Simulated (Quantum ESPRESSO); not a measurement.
# Magnetic state of CeZn from several starts, part 2 of 2

Does CeZn prefer parallel or opposed moments, or none?

Quantum ESPRESSO 7.5; PBE with U = 4.8 eV on Ce f (atomic projectors); plane waves with SSSP 1.3 efficiency PBE potentials, no spin-orbit coupling.

So far, absolute magnetization (μB): step 2 (run 1, typed as ferro +) 0.831.

**5. Run 4, typed as antiferro q=(1/2,1/2,1/2) +−**

This order needs a doubled cell of 4 atoms.

pw.in

```
&CONTROL
  calculation = 'scf'
  prefix = 'pwscf'
  outdir = './tmp'
  pseudo_dir = './pseudo'
  disk_io = 'nowf'
  tprnfor = .true.
  tstress = .true.
/
&SYSTEM
  ibrav = 0
  celldm(1) = 8
  nat = 4
  ntyp = 3
  ecutwfc = 50
  ecutrho = 400
  nbnd = 42
  occupations = 'smearing'
  smearing = 'fd'
  degauss = 0.00367493
  nspin = 2
  starting_magnetization(1) = 0.0833
  starting_magnetization(2) = -0.0833
  starting_magnetization(3) = 0
/
&ELECTRONS
  conv_thr = 8d-09
  electron_maxstep = 150
  mixing_beta = 0.3
/
ATOMIC_SPECIES
Ce1   140.1160 Ce.paw.z_12.atompaw.wentzcovitch.v1.2.upf
Ce2   140.1160 Ce.paw.z_12.atompaw.wentzcovitch.v1.2.upf
Zn     65.3800 Zn_pbe_v1.uspp.F.UPF
CELL_PARAMETERS alat
   1.7479966652788    0.0000000000000    0.0000000000000
   0.8739983326394    0.8739983326394    0.0000000000000
   0.8739983326394    0.0000000000000    0.8739983326394
ATOMIC_POSITIONS crystal
Ce1     0.7500000000    0.5000000000    0.5000000000
Ce2     0.2500000000    0.5000000000    0.5000000000
Zn      0.0000000000    0.0000000000    0.0000000000
Zn      0.5000000000    0.0000000000    0.0000000000
K_POINTS automatic
4 8 8 0 0 0
HUBBARD {atomic}
U Ce1-4f 4.8000
U Ce2-4f 4.8000
```

On the command line:

```
OMP_NUM_THREADS=1 mpirun -n 2 pw.x -nk 2 -in pw.in > pw.out
```

Log:

```text
     [... lines left out ...]
Program PWSCF v.7.5 starts
     [... lines left out ...]
     number of atoms/cell      =            4
     [... lines left out ...]
     number of electrons       =        64.00
     number of Kohn-Sham states=           42
     kinetic-energy cutoff     =      50.0000  Ry
     charge density cutoff     =     400.0000  Ry
     scf convergence threshold =      8.0E-09
     [... lines left out ...]
     48 Sym. Ops., with inversion, found (24 have fractional translation)
     [... lines left out ...]
     number of k points=    19  Fermi-Dirac smearing, width (Ry)=  0.0037
     [... lines left out ...]
     iteration # 48     ecut=    50.00 Ry     beta= 0.30
     [... lines left out ...]
     Magnetic moment per site  (integrated on atomic sphere of radius R)
     atom   1 (R=0.312)  charge=  9.5310  magn=  0.9121
     atom   2 (R=0.312)  charge=  9.5547  magn= -0.9628
     atom   3 (R=0.312)  charge= 19.5588  magn=  0.0127
     atom   4 (R=0.312)  charge= 19.5588  magn=  0.0127
     [... lines left out ...]
     Tr[ns(  1)] (up, down, total) =   0.96864  0.04359  1.01223
     [... lines left out ...]
     Tr[ns(  2)] (up, down, total) =   0.04317  1.02605  1.06922
     [... lines left out ...]
     the Fermi energy is    12.0959 ev
!    total energy              =   -1887.05718035 Ry
     estimated scf accuracy    <          5.3E-09 Ry
     smearing contrib. (-TS)   =      -0.00530049 Ry
     [... lines left out ...]
     total magnetization       =     0.09 Bohr mag/cell
     absolute magnetization    =     2.14 Bohr mag/cell
     convergence has been achieved in  48 iterations
     [... lines left out ...]
     Total force =     0.000000     Total SCF correction =     0.000000
     [... lines left out ...]
          total   stress  (Ry/bohr**3)                   (kbar)     P=        6.47
     [... lines left out ...]
```

Elapsed: 9.4 min, on 2 MPI ranks of Arm Neoverse V2, shared host; peak memory 1.2 GiB; 19 min of CPU time.

This step gave:

| Property | Result |
| --- | --- |
| smearing term TS | 0.07212 eV |
| pressure | 0.6469 GPa |
| magnetization | 0.091 μB |
| absolute magnetization | 2.137 μB |
| final state | antiferromagnetic |
| largest moment | 0.9628 μB |

**6. Run 5, typed as no spin polarisation**

pw.in

```
&CONTROL
  calculation = 'scf'
  prefix = 'pwscf'
  outdir = './tmp'
  pseudo_dir = './pseudo'
  disk_io = 'nowf'
  tprnfor = .true.
  tstress = .true.
/
&SYSTEM
  ibrav = 0
  celldm(1) = 8
  nat = 2
  ntyp = 2
  ecutwfc = 50
  ecutrho = 400
  nbnd = 23
  occupations = 'smearing'
  smearing = 'fd'
  degauss = 0.00367493
/
&ELECTRONS
  conv_thr = 4d-09
  electron_maxstep = 150
  mixing_beta = 0.3
/
ATOMIC_SPECIES
Ce    140.1160 Ce.paw.z_12.atompaw.wentzcovitch.v1.2.upf
Zn     65.3800 Zn_pbe_v1.uspp.F.UPF
CELL_PARAMETERS alat
   0.8739983326394    0.0000000000000    0.0000000000000
   0.0000000000000    0.8739983326394    0.0000000000000
   0.0000000000000    0.0000000000000    0.8739983326394
ATOMIC_POSITIONS crystal
Ce      0.5000000000    0.5000000000    0.5000000000
Zn      0.0000000000    0.0000000000    0.0000000000
K_POINTS automatic
8 8 8 0 0 0
HUBBARD {atomic}
U Ce-4f 4.8000
```

Log:

```text
     [... lines left out ...]
Program PWSCF v.7.5 starts
     [... lines left out ...]
     number of atoms/cell      =            2
     [... lines left out ...]
     number of electrons       =        32.00
     number of Kohn-Sham states=           23
     kinetic-energy cutoff     =      50.0000  Ry
     charge density cutoff     =     400.0000  Ry
     scf convergence threshold =      4.0E-09
     [... lines left out ...]
     48 Sym. Ops., with inversion, found
     [... lines left out ...]
     number of k points=    35  Fermi-Dirac smearing, width (Ry)=  0.0037
     [... lines left out ...]
     iteration # 26     ecut=    50.00 Ry     beta= 0.30
     [... lines left out ...]
     Tr[ns(  1)] =   0.85763
     [... lines left out ...]
     the Fermi energy is    12.0838 ev
!    total energy              =    -943.45808990 Ry
     estimated scf accuracy    <          2.1E-09 Ry
     smearing contrib. (-TS)   =      -0.00328298 Ry
     [... lines left out ...]
     convergence has been achieved in  26 iterations
     [... lines left out ...]
     Total force =     0.000000     Total SCF correction =     0.000000
     [... lines left out ...]
          total   stress  (Ry/bohr**3)                   (kbar)     P=      -28.68
     [... lines left out ...]
```

The job ended after 53 s (2 MPI ranks; peak memory 0.58 GiB; 1.8 min of CPU time).

This step gave:

```yaml
smearing_term_ts: 0.04467 eV
pressure: -2.868 GPa
final_state: non-magnetic (no spin polarisation)
```

**7. An input with a fault**

One input was spoiled on purpose, to see how the program answers.

pw.in

```
&CONTROL
  calculation = 'scf'
  prefix = 'pwscf'
  outdir = './tmp'
  pseudo_dir = './pseudo'
  disk_io = 'nowf'
  tprnfor = .true.
  tstress = .true.
/
&SYSTEM
  ibrav = 0
  nat = 3
  ntyp = 2
  ecutwfc = 50
  ecutrho = 400
  nbnd = 24
  occupations = 'smearing'
  smearing = 'fd'
  degauss = 0.00367493
  nspin = 2
  starting_magnetization(1) = 0.0833
  starting_magnetization(2) = 0
/
&ELECTRONS
  conv_thr = 4d-09
  electron_maxstep = 50
  mixing_beta = 0.3
/
ATOMIC_SPECIES
Ce    140.1160 Ce.paw.z_12.atompaw.wentzcovitch.v1.2.upf
Zn     65.3800 Zn_pbe_v1.uspp.F.UPF
CELL_PARAMETERS angstrom
   3.7000000000    0.0000000000    0.0000000000
   0.0000000000    3.7000000000    0.0000000000
   0.0000000000    0.0000000000    3.7000000000
ATOMIC_POSITIONS crystal
Ce      0.5000000000    0.5000000000    0.5000000000
Zn      0.0000000000    0.0000000000    0.0000000000
K_POINTS automatic
8 8 8 0 0 0
HUBBARD {atomic}
U Ce-4f 4.8000
```

Log:

```text
     [... lines left out ...]
Program PWSCF v.7.5 starts
     Error in routine read_cards (3):
     wrong number of columns in ATOMIC_POSITIONS
 %%%%%%%%%%%%%%%%%%%%%%%%%%%%%%%%%%%%%%%%%%%%%%%%%%%%%%%%%%%%%%%%%%%%%%%%%%%%%%
     stopping ...
```

The job ended after 0.8 s (2 MPI ranks; peak memory 0.06 GiB).

The input was rejected at the start.

The program's message: “read_cards (3): wrong number of columns in ATOMIC_POSITIONS”

The fault put into the input: a wrong number of atoms.

**8. Energies of the orders**

An order is kept where moments of 0.15 μB or more survive with the typed signs; meshes match where a doubled cell samples the same k points as the first cell.

Orders:

```csv
start,final state,typed order kept,energy over the lowest (meV a seeded atom),largest site moment (μB),net moment (μB a cell of the first run),mesh matched,CPU time (s)
ferro +,ferromagnetic,yes,847.5,0.7448,0.8291,yes,166.8
"antiferro q=(1/2,1/2,1/2) +-",antiferromagnetic,yes,0,0.9628,0.04549,yes,1129
no spin polarisation,non-magnetic,-,959.2,0,0,yes,105
```

**9. Fillings of the first corrected shells**

```csv
start,type,spin,occupation numbers
ferro +,Ce,up,0.005 0.005 0.005 0.207 0.207 0.207 0.220
ferro +,Ce,down,0.005 0.005 0.005 0.008 0.012 0.012 0.012
"antiferro q=(1/2,1/2,1/2) +-",Ce1,up,0.004 0.004 0.004 0.007 0.316 0.316 0.316
"antiferro q=(1/2,1/2,1/2) +-",Ce1,down,0.004 0.004 0.004 0.005 0.009 0.009 0.009
"antiferro q=(1/2,1/2,1/2) +-",Ce2,up,0.004 0.004 0.004 0.005 0.009 0.009 0.009
"antiferro q=(1/2,1/2,1/2) +-",Ce2,down,0.004 0.004 0.004 0.008 0.008 0.008 0.992
```

**10. What came out**

- moments, largest by run: 0.745, 0.963, 0 μB
- spread of the energies of the runs with moments: 848 meV a seeded atom

**Reading.** Under a U these runs seem to end in unlike orbital states: the fillings of their corrected shells differ, or their energies lie too far apart for exchange alone. The differences are then no exchange energies, and the ranking says little of the magnetic order. Seeding all runs from one set of occupation matrices is the usual remedy. Open 4f shells have many stationary orbital fillings, so the state need not be the lowest, and spin-only moments miss the orbital part.

[Logs and program files are shortened in this print: banners, set-up blocks, solver, clock and traceback lines can be left out without a mark of their own.]

[Logs are printed without paths, hosts, clocks, repeated set-up lines and the standing remarks that a program may print on its own settings, such as how far it seeks lower states.]

[Hosts, paths, dates, database ids (printed as entryN), source tags and the programs' standing remarks are cut or masked in the printed files.]

[Where a cell is said to come from a database of computed structures, the database is the Materials Project.]
